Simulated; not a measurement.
# The (110) face of fcc Al (12-atom slab): surface electronic structure

How far below the vacuum do the levels of the (110) face of fcc Al (12-atom slab) lie, and where along the normal do they sit?

From the literature, measured:
- Work function, clean Al(110): 4.28 eV (quoted literature experimental value). Quoted in “Microstructure, Corrosion and Mechanical Properties of TiC Particles/Al-5Mg Composite Fillers for Tungsten Arc Welding of 5083 Aluminum Alloy”, 2019, pmc:6766326.

Main program and level: unnamed code; DFT, PBEsol, plane-wave PAW, default files, scalar-relativistic.

## Step 1: The starting structure

The structure is cubic, space group Fm-3m (No. 225). Conventional cell: a = 4.050 Å, b = 4.050 Å, c = 4.050 Å, α = 90.00°, β = 90.00°, γ = 90.00°. Nearest to Al lie 12 Al at 2.86 Å.

## Step 2: The crystal that the slab is cut from

The crystal itself, as given and without relaxation, is the reference for what the surface changes.

Input file input.yaml:

```yaml
crystal:
  lattice:
    - [0.0, 2.024805, 2.024805]
    - [2.024805, 0.0, 2.024805]
    - [2.024805, 2.024805, 0.0]
  atoms:
    - { symbol: Al, position: [0.0, 0.0, 0.0] }
kpoints:
  mp_grid: { grid: [16, 16, 16] }
scf:
  occupations: { method: fermi_dirac, width: 0.05 }
  n_extra_bands: 12
hamiltonian:
  xc: pbesol
  pseudopotentials: { kind: paw }
output:
  forces: true
  stress: true
  efg: { contact_densities: true }
  dos:
    projected: true
    de: 0.05
    e_range: [-30, 12]
    nscf_kmesh: { grid: [24, 24, 24] }
```

Run with:

```bash
$ dft run input.yaml --threads 2 --pin off --max-ram 4096MiB --backend cpu --events-out ev --progress --plain --runs-dir out
```

Numbers of over 12 decimals in the logs are rounded to 6 here.

The program printed:

```text
scf.n_extra_bands = 12 over 2 filled bands (N_el = 3.0): the run solves 14 bands
Engine: dft, aarch64-unknown-linux-gnu
Pseudopotentials: kind: paw
Pseudopotential: Al, paw, valence charge 3, recommended cutoff 420 eV (normal), Al.paw
Functional definition: PBEsol
  exchange = pbesol_x
  correlation = pbesol_c
Crystal: 1 atoms, lattice volume = 16.603 Å³
Basis set: ecut = 420 eV, 331 PW (Γ), exchange–correlation on 40×40×40 points (8 copies of the dense FFT grid, shifted against one another)
Bands: 14, of which v1, the nominal top of the filled ones, is band 2 counted from 1 (1 counted from 0)
Symmetry: 48 space group operations
Space group: Fm-3m (ITA 225), of the structure as read, at distance tolerance 2.6e-5 Å
k-points: 145 of 4096
Non-local potential: Al, projectors of the file, l = 0: 2, l = 1: 2, l = 2: 1
PAW form: soft (Blöchl's): semilocal exchange-correlation on the pseudo side does not see the compensation charge
PAW frozen core: Al, regenerated for the run's functional, and the local potential with it (the file was generated under x = pbe(κ = 0.804, μ = 0.219515), c = pbe(β = 0.066725))
PAW one-centre angular grid: Al, 110 points (default); XC on 64 Gauss nodes
Initial density: superposition of atomic densities (neutral atoms: chi_scale 0, normalization atom), corrected by the library's trained network
Initial wavefunctions: pseudopotential atomic-orbital guess
Functional: x = pbesol(κ = 0.804, μ = 0.123457), c = pbesol(β = 0.046)
SCF iter   1: F=—  HF=-524.552233 eV  |F-HF|=—  |Δ(HF+E_count)|=         —  Δρ=7.04e-4  dr2=3.82e-5  ethr=1.77e-3  ⟨swp⟩=4.7  Hψ=11958  notcnv=0  defer=260
preconditioner: auto → none  [metal: Δε(μ)=0.104 eV  Ē_g=24.935 eV  σ=0.050 eV  W_gap=0.46  n_scr=0 (ndim 8)  ℏωp=15.8 eV  f_vac=0.000  D(μ)=0.27/eV (n_scr^D=0)]
SCF iter   2: F=—  HF=-524.552253 eV  |F-HF|=—  |Δ(HF+E_count)|=   2.01e-5  Δρ=3.41e-4  dr2=8.13e-6  ethr=1.27e-6  ⟨swp⟩=1.7  Hψ=3308  notcnv=0  defer=464
iter 3 did not close the SCF: its close was put off for the readings that it lacked (scf_convergence_deferred on its scf_iter line)
SCF iter   3: F=-524.552259 eV  HF=-524.552259 eV  |F-HF|=1.39e-8  |Δ(HF+E_count)|=   5.43e-6  Δρ=1.76e-5  dr2=4.26e-8  ethr=2.71e-7  ⟨swp⟩=1.0  Hψ=1240  notcnv=0  defer=464
iter 4 did not close the SCF: its close was put off for the readings that it lacked (scf_convergence_deferred on its scf_iter line)
SCF iter   4: F=-524.552259 eV  HF=-524.552259 eV  |F-HF|=2.40e-9  |Δ(HF+E_count)|=   7.52e-9  Δρ=5.52e-6  dr2=4.88e-9  ethr=1.42e-9  ⟨swp⟩=1.0  Hψ=1241  notcnv=0  defer=464
iter 5 did not close the SCF: its close was put off for the readings that it lacked (scf_convergence_deferred on its scf_iter line)
SCF iter   5: F=-524.552259 eV  HF=-524.552259 eV  |F-HF|=2.73e-12  |Δ(HF+E_count)|=   2.19e-9  Δρ=2.46e-7  dr2=8.79e-12  ethr=1.63e-10  ⟨swp⟩=1.2  Hψ=1266  notcnv=0  defer=464
SCF iter   6: F=-524.552259 eV  HF=-524.552259 eV  |F-HF|=0.00e0  |Δ(HF+E_count)|=  2.61e-12  Δρ=5.97e-8  dr2=5.61e-13  ethr=1.00e-12  ⟨swp⟩=5.8  Hψ=9340  notcnv=0
SCF 1 converged in 6 iterations: F = -524.552259 eV  dr2 = 5.61e-13
  greatest PAW one-centre occupation: 0.449 electrons in one spin orbital (limit 2), on the Al atom at site 0 (counted from 0), in its partial waves of l = 0
NSCF: frozen V_eff on 413 k-points
SCF converged after 6 iterations
Free energy (F): -524.552259 eV
Harris-Foulkes:  -524.552259 eV  (|F-HF|=0.00e0)
Internal energy: -524.549866 eV  (E = F + TS)
E sigma→0 (E₀):  -524.551062 eV
Entropy (-TS):   -0.002393 eV (-2.393 meV/atom)
Fermi energy:    7.856174 eV
--- Per-component energies (eV) ---
  E_band       = 10.247773
  E_kinetic    = 22.717858
  E_local      = 9.669282  (includes V_loc(G=0)·N_el)
  E_nonlocal   = 10.347792
  E_hartree    = 0.101463
  E_xc         = -39.350918
  E_vxc        = -29.091705  (∫ρ·V_xc dr)
  E_paw        = -454.691428  (= ΣΔE_a)
  E_vpaw       = -3.598378  (= ΣTr[D̂ρ^β])
  E_aug_tail   = -0.000003  (compensation charges beyond the density's cutoff)
  E_ewald      = -73.363052
  E_core_change = 0.019139  (= ΣΔE_core)
  E_smearing   = -0.002393  (= −TS)
  E_closure    = 0.000000  (closes the sum)
  Σ components = -524.552259   (vs F -524.552259, Δ=0.00e0)
--- Forces (eV/Å), atoms counted from 1 ---
  atom   1  Al    -0.00000000    -0.00000000     0.00000000
  max |Σ_I F_I| component: 9.24e-33 eV/Å
--- Stress (GPa, compression-positive) ---
       -2.031727      -0.000000      -0.000000
       -0.000000      -2.031727      -0.000000
       -0.000000       0.000000      -2.031727
  P = ⅓ Tr σ = -2.0317 GPa (-20.317 kbar)
--- PAW observables at the nuclei: V_zz in 10²¹ V/m², potentials from the cell's mean, atoms counted from 1 ---
  atom   1  Al V_zz =    -0.000000   η = 0.0000   by run symmetry: forbidden
            electrostatic potential = -1229.358300 V   contact ρ = 10045.443264 e/Å³
--- Band table (eV; the first three rows and the last of 145) ---
  k-point 0: bands = [-3.2594, 20.2993, 20.2993, 20.2993, 21.8139, 21.8139, ... 8 higher]
  k-point 1: bands = [-3.1538, 18.5564, 19.9386, 19.9386, 22.3355, 22.3355, ... 8 higher]
  k-point 2: bands = [-2.8373, 16.0716, 19.3828, 19.3828, 22.4448, 23.3119, ... 8 higher]
  k-point 144: bands = [6.9852, 6.9852, 7.9860, 8.8891, 23.5005, 23.5005, ... 8 higher]
```

The job ended after 2.4 s (2 threads of Arm Neoverse V2, shared host; peak memory 0.28 GiB; 3.9 s of CPU time).

Numbers from this step:

```
free energy                                    : -524.5523 eV
energy at zero smearing                        : -524.5511 eV
smearing term TS                               : 0.002393 eV
Fermi energy                                   : 7.856 eV
symmetry operations                            : 48
pressure                                       : -2.032 GPa
zero of energy                                 : Fermi level
share of occupied states in no projected shell : 0.0145 of the occupied states in the window
DOS at the Fermi level                         : 0.397 states/eV/cell
```

The DOS has structure finer than the step of the table below, so its rows give means over 1 eV, whole bins alone (the curve runs from -12.6 to 11.9 eV). Peaks (eV: height): Al 3p -2.8: 0.281, 5.6: 0.423; Al 3s -3.5: 0.106, -1.0: 0.123, 0.1: 0.140.

The DOS by E, zero at the Fermi level; means over each step; values in states/eV/cell:

```
E (eV)   total    Al 3p   Al 3s
   -12       0        0       0
   -11  0.0336  0.00993  0.0236
   -10   0.120   0.0636  0.0562
    -9   0.170    0.107  0.0620
    -8   0.209    0.139  0.0686
    -7   0.243    0.165  0.0768
    -6   0.274    0.187  0.0851
    -5   0.311    0.219  0.0900
    -4   0.326    0.232  0.0909
    -3   0.376    0.267   0.104
    -2   0.352    0.251  0.0946
    -1   0.394    0.266   0.113
     0   0.399    0.255   0.121
     1   0.427    0.269   0.126
     2   0.448    0.274   0.131
     3   0.472    0.287   0.128
     4   0.499    0.307   0.119
     5   0.543    0.349   0.106
     6   0.580    0.396  0.0861
     7   0.538    0.341  0.0653
     8   0.534    0.285  0.0493
     9   0.540    0.227  0.0389
    10   0.566    0.175  0.0355
    11   0.634    0.163  0.0335
```

The spectra weight each projected shell by its atomic cross section (Dirac–Hartree–Slater) and angular factor, for unpolarised light with the analyser at 54.7° from the beam. Broadening, on top of any smearing of the DOS itself: a Gaussian of 0.45 eV and a Lorentzian of 0.05 eV plus 0.08 times the binding energy (full widths), Fermi edge at 300 K. Curves are cut 10 eV under the photon energy, above any shell that the free atom's threshold puts out of reach, or at the lower edge of the window: 11.2 eV at 21.2 eV, 12.6 eV at 100 eV, 12.6 eV at 1486.7 eV, 12.6 eV at 2984.3 eV and 12.6 eV at 5414.7 eV. Dipole terms alone, which is rough above 3 keV; no background, satellites or final-state effects.

Share of each shell in the spectrum's area (%), by photon energy:

```
shell  21.2 eV  100 eV  1486.7 eV  2984.3 eV  5414.7 eV
Al 3s     49.8    37.4       79.8       88.3       93.0
Al 3p     50.2    62.6       20.2       11.7        7.0
```

Cross sections used, in Mb an electron:

```
shell  21.2 eV  100 eV  1486.7 eV  2984.3 eV  5414.7 eV
Al 3s     0.15   0.053     3.5e-4     6.3e-5     1.3e-5
Al 3p    0.070   0.040     4.0e-5     3.8e-6     4.4e-7
```

At the Fermi level the DOS is 0.40 states/eV a cell, and on the broadened curves Al 3p holds 63 % of the total there.

## Step 3: Layer-resolved bands, DOS and potential

System of this step: Al. The cell holds 12 atoms: 12 Al. Its edges and angles: a = 4.050 Å, b = 2.864 Å, c = 31.749 Å, α = 90.0°, β = 90.0°, γ = 90.0°. It derives from Al. How the cell was made: stoichiometric; both faces alike. Regions: L1, 1 atom (1 Al); L2, 1 atom (1 Al); L3, 1 atom (1 Al); mid, 2 atoms (2 Al); rest, 7 atoms (7 Al). Vacuum lies along c.

The main run: bands along the zone's path, each state's share in the top and middle regions, the DOS and the planar potential.

Input file input.yaml:

```yaml
crystal:
  lattice:
    - [4.04961, 0.0, 0.0]
    - [0.0, 2.8635066922, 0.0]
    - [0.0, 0.0, 31.7492868069]
  atoms:
    - { symbol: Al, position: [1.0, 0.0, 0.7444197542] }
    - { symbol: Al, position: [0.5, 0.5, 0.7043844012] }
    - { symbol: Al, position: [1.0, 0.0, 0.6571509492] }
    - { symbol: Al, position: [0.5, 0.5, 0.6131783179] }
    - { symbol: Al, position: [1.0, 0.0, 0.56764341] }
    - { symbol: Al, position: [0.5, 0.5, 0.522547803] }
    - { symbol: Al, position: [1.0, 0.0, 0.477452197] }
    - { symbol: Al, position: [0.5, 0.5, 0.43235659] }
    - { symbol: Al, position: [1.0, 0.0, 0.3868216821] }
    - { symbol: Al, position: [0.5, 0.5, 0.3428490508] }
    - { symbol: Al, position: [1.0, 0.0, 0.2956155988] }
    - { symbol: Al, position: [0.5, 0.5, 0.2555802458] }
kpoints:
  mp_grid: { grid: [10, 14, 1] }
scf:
  occupations: { method: fermi_dirac, width: 0.05 }
  n_extra_bands: 11
hamiltonian:
  xc: pbesol
  pseudopotentials: { kind: paw }
output:
  forces: true
  write_potential: true
  volumetric_format: []
  efg: { contact_densities: true }
  dos:
    projected: true
    de: 0.05
    e_range: [-30, 12]
    method: { smearing: { sigma: 0.15, scheme: gaussian } }
  eigenstates:
    kpoints:
      - [0.5, 0.0, 0.0]
      - [0.4375, 0.0, 0.0]
      - [0.375, 0.0, 0.0]
      - [0.3125, 0.0, 0.0]
      - [0.25, 0.0, 0.0]
      - [0.1875, 0.0, 0.0]
      # [... 28 more points ...]
      - [0.5, 0.1, 0.0]
      - [0.5, 0.05, 0.0]
    e_range: [-8.0, 4.0]
    unfold:
      supercell_matrix: [[1, 0, 0], [0, 1, 0], [0, 0, 1]]
      layers:
        axis: 3
        edges: [0.125987, 0.319618, 0.466178, 0.533822, 0.680382, 0.874013]
```

The program printed:

```text
[...]
Crystal: 12 atoms, lattice volume = 368.167 Å³
Basis set: ecut = 420 eV, 7227 PW (Γ), exchange–correlation on 60×40×432 points (8 copies of the dense FFT grid, shifted against one another)
Bands: 29, of which v1, the nominal top of the filled ones, is band 18 counted from 1 (17 counted from 0)
Symmetry: 8 space group operations
[...]
k-points: 48 of 140
[...]
SCF iter   1: F=—  HF=-6292.871528 eV  |F-HF|=—  |Δ(HF+E_count)|=         —  Δρ=1.07e-3  dr2=1.26e-2  ethr=1.77e-3  ⟨swp⟩=11.5  Hψ=9490  notcnv=0  defer=24
[...]
SCF iter   6: F=-6292.873477 eV  HF=-6292.873477 eV  |F-HF|=8.16e-9  |Δ(HF+E_count)|=   1.01e-7  Δρ=7.90e-7  dr2=4.71e-9  ethr=2.78e-10  ⟨swp⟩=23.2  Hψ=13065  notcnv=0
SCF 1 converged in 6 iterations: F = -6292.873477 eV  dr2 = 4.71e-9
[...]
NSCF: frozen V_eff on 36 k-points
WARN: The output density's exchange-correlation potential varies sharply where the density is thin. Do not read a vacuum level from v_tot or v_xc, or from such a field of the output density. On a cell that repeats whose density bears no net charge and no dipole along the vacuum's axis use v_es (v_loc + v_h of the components); under efield.dipole_correction with no amplitude use v_es + v_field, which holds any externa [...]
SCF converged after 6 iterations
Free energy (F): -6292.873477 eV
[...]
Internal energy: -6292.826737 eV  (E = F + TS)
E sigma→0 (E₀):  -6292.850107 eV
Entropy (-TS):   -0.046740 eV (-3.895 meV/atom)
Fermi energy:    2.408324 eV
[...]
--- Forces (eV/Å), atoms counted from 1 ---
  atom   1  Al     0.00000000     0.00000000     0.00550034
  atom   2  Al     0.00000000     0.00000000    -0.07033181
  atom   3  Al     0.00000000     0.00000000    -0.01684313
  atom   4  Al     0.00000000     0.00000000     0.00735663
  atom   5  Al     0.00000000     0.00000000    -0.04652102
  atom   6  Al     0.00000000     0.00000000    -0.01607327
  atom   7  Al     0.00000000     0.00000000     0.01607327
  atom   8  Al     0.00000000     0.00000000     0.04652102
  atom   9  Al     0.00000000     0.00000000    -0.00735663
  atom  10  Al     0.00000000     0.00000000     0.01684313
  atom  11  Al     0.00000000     0.00000000     0.07033181
  atom  12  Al     0.00000000     0.00000000    -0.00550034
  max |Σ_I F_I| component: 4.34e-18 eV/Å
[...]
atom   1  Al V_zz =    +1.120570   η = 0.4855   by run symmetry: allowed
            electrostatic potential = -1223.035693 V   contact ρ = 10048.204524 e/Å³
  atom   2  Al V_zz =    -0.750540   η = 0.8494   by run symmetry: allowed
            electrostatic potential = -1223.050204 V   contact ρ = 10045.805556 e/Å³
  atom   3  Al V_zz =    -0.687211   η = 0.0991   by run symmetry: allowed
            electrostatic potential = -1223.119550 V   contact ρ = 10045.465023 e/Å³
  atom   4  Al V_zz =    +0.221718   η = 0.5514   by run symmetry: allowed
            electrostatic potential = -1223.088649 V   contact ρ = 10045.426295 e/Å³
  atom   5  Al V_zz =    -0.070969   η = 0.0406   by run symmetry: allowed
            electrostatic potential = -1223.062362 V   contact ρ = 10045.491183 e/Å³
  atom   6  Al V_zz =    +0.202127   η = 0.1389   by run symmetry: allowed
            electrostatic potential = -1223.060513 V   contact ρ = 10045.531709 e/Å³
  atom   7  Al V_zz =    +0.202127   η = 0.1389   by run symmetry: allowed
            electrostatic potential = -1223.060513 V   contact ρ = 10045.531709 e/Å³
  atom   8  Al V_zz =    -0.070969   η = 0.0406   by run symmetry: allowed
            electrostatic potential = -1223.062362 V   contact ρ = 10045.491183 e/Å³
  atom   9  Al V_zz =    +0.221718   η = 0.5514   by run symmetry: allowed
            electrostatic potential = -1223.088649 V   contact ρ = 10045.426295 e/Å³
  atom  10  Al V_zz =    -0.687211   η = 0.0991   by run symmetry: allowed
            electrostatic potential = -1223.119550 V   contact ρ = 10045.465023 e/Å³
  atom  11  Al V_zz =    -0.750540   η = 0.8494   by run symmetry: allowed
            electrostatic potential = -1223.050204 V   contact ρ = 10045.805556 e/Å³
  atom  12  Al V_zz =    +1.120570   η = 0.4855   by run symmetry: allowed
            electrostatic potential = -1223.035693 V   contact ρ = 10048.204524 e/Å³
--- Band table (eV; the first three rows and the last of 48) ---
  k-point 0: bands = [... 14 lower, 1.1344, 1.2205, 1.7874, 1.9956, 2.3911, 2.9049, 3.1727, 3.5573, ... 7 higher]
  k-point 1: bands = [... 14 lower, 1.2157, 1.3087, 1.8735, 2.0798, 2.4728, 2.9764, 3.2570, 3.6377, ... 7 higher]
  k-point 2: bands = [... 14 lower, 1.4502, 1.5684, 2.1249, 2.3322, 2.6955, 3.1430, 3.5098, 3.8095, ... 7 higher]
  k-point 47: bands = [... 14 lower, -0.2690, -0.2690, 0.3066, 0.3066, 0.6762, 0.6762, 1.3418, 1.3418, ... 7 higher]
```

It took 34 s on 2 threads; peak memory 0.79 GiB; 68 s of CPU time.

Numbers from this step:

```yaml
free_energy: -6292.8735 eV
energy_at_zero_smearing: -6292.8501 eV
smearing_term_ts: 0.04674 eV
fermi_energy: 2.408 eV
symmetry_operations: 8
share_of_occupied_states_in_no_projected_shell: 0.0152 of the occupied states in the window
dos_at_the_fermi_level: 5.768 states/eV/cell
work_function_upper_face: 4.090 eV
work_function_lower_face: 4.090 eV
```

A(k,E), total over k along the path and E. Zero: Fermi level.

Ten even steps from '_' (0.0 eV⁻¹) to '@' (10.0 eV⁻¹), each cell a mean:
```
::....__..__--::::::::::::::--++..==..**--..--++::..++..--::--**______::::
________..::==::::::::::::++========__::--**++..----::--....----__________
__________::::==::::::::**==**--==__----%%--::------__..::--++..--________
....::::..____..::::----::==::--::::____::----==::..----::==++____--::....
--....__..__..==::::::--**--::++::::______**++::--__....::====______..::--
________..::::--====++++::++::..::__------++----..==----**==__--__________
______..__..__..====::::::====____....______++--====::==--##____--..______
......::..__..::::::::..----::..____________--====::++====..::____----....
::....__....__....::::==--__----..________..--%%==++--::%%__::..______::::
________..------====--..____::::....::::----..::**==++##----__::..________
__....::____..::..________..__::::::....______--##====++......__::--______
--__..::::..::..________..____==....______..--..::##**##--__--____..------
......__..::::________..______..::::------::__::--**##::__--__--________..
__::......::--........______..__==......____--::::--@@----....__--..______
::__::..__::______________..____::--..::----..----++::--....--____::--::::
::....::--::____________..____..__::--::....--::++::__++----__--______..::
__::__..::::............____..__..--::--------++::____..--::--__--..______
....--::::______..________..______::::::--==++::________==--..--__::--::..
::..__--..______________..____......++++++--..____________==--..--____::::
__::::::....__________..____..__....::::..________________------..--..____
--::--______..........____..__....::________________________==----..::----
..::::..________________..__..__....__________________________++::--::....
```
Columns: k along the path (Å⁻¹) from 0 to 3.75 (not evenly spaced); rows upwards: E (eV) from -7.7 to 1.08.

A(k,E), top over k along the path and E. Zero: Fermi level.

Ten even steps from '0' (0.01 eV⁻¹) to '9' (1.41 eV⁻¹), each cell a mean:
```
4331105233334456150442484292546300134
0000235333333854540149826435224400000
0001121533446684505594345611465251000
1334200244442444121114562366363015421
5221102343247446230016734111355000245
0100233356762521304444441545841500000
0012021254222350021100446524460151000
2233202323323331000000156256413004532
4220211122243025310001475742802200134
0100256544410022223344116579130320000
0222001211000202432210045675111034100
4023332000002103110002412896403101444
1211332000120001234443135573140410011
0212333222100010311111543465521042000
2032120000000200142355243413114103432
2113410000012001024322534103551410012
0201222111210020223455331000335142000
2142100111000100023333200000241513432
3213100000001002113321000000045251123
1331110000120020121000000000013525311
5240001221100202210000000000002351455
1312000000002010100000000000000335311
```
Columns: k along the path (Å⁻¹) from 0 to 3.75 (not evenly spaced); rows upwards: E (eV) from -7.7 to 1.08.

(Part 1 of 3 ends here.)

[Logs are printed without paths, hosts, clocks, repeated set-up lines and the standing remarks that a program may print on its own settings, such as how far it seeks lower states.]

[Hosts, paths, dates, database ids (printed as entryN), source tags and the programs' standing remarks are cut or masked in the printed files.]

[Maps of the electrostatic potential energy from the program leave out the sawtooth potential of an applied field or a dipole correction, so their vacuum need not be flat; work functions include it.]
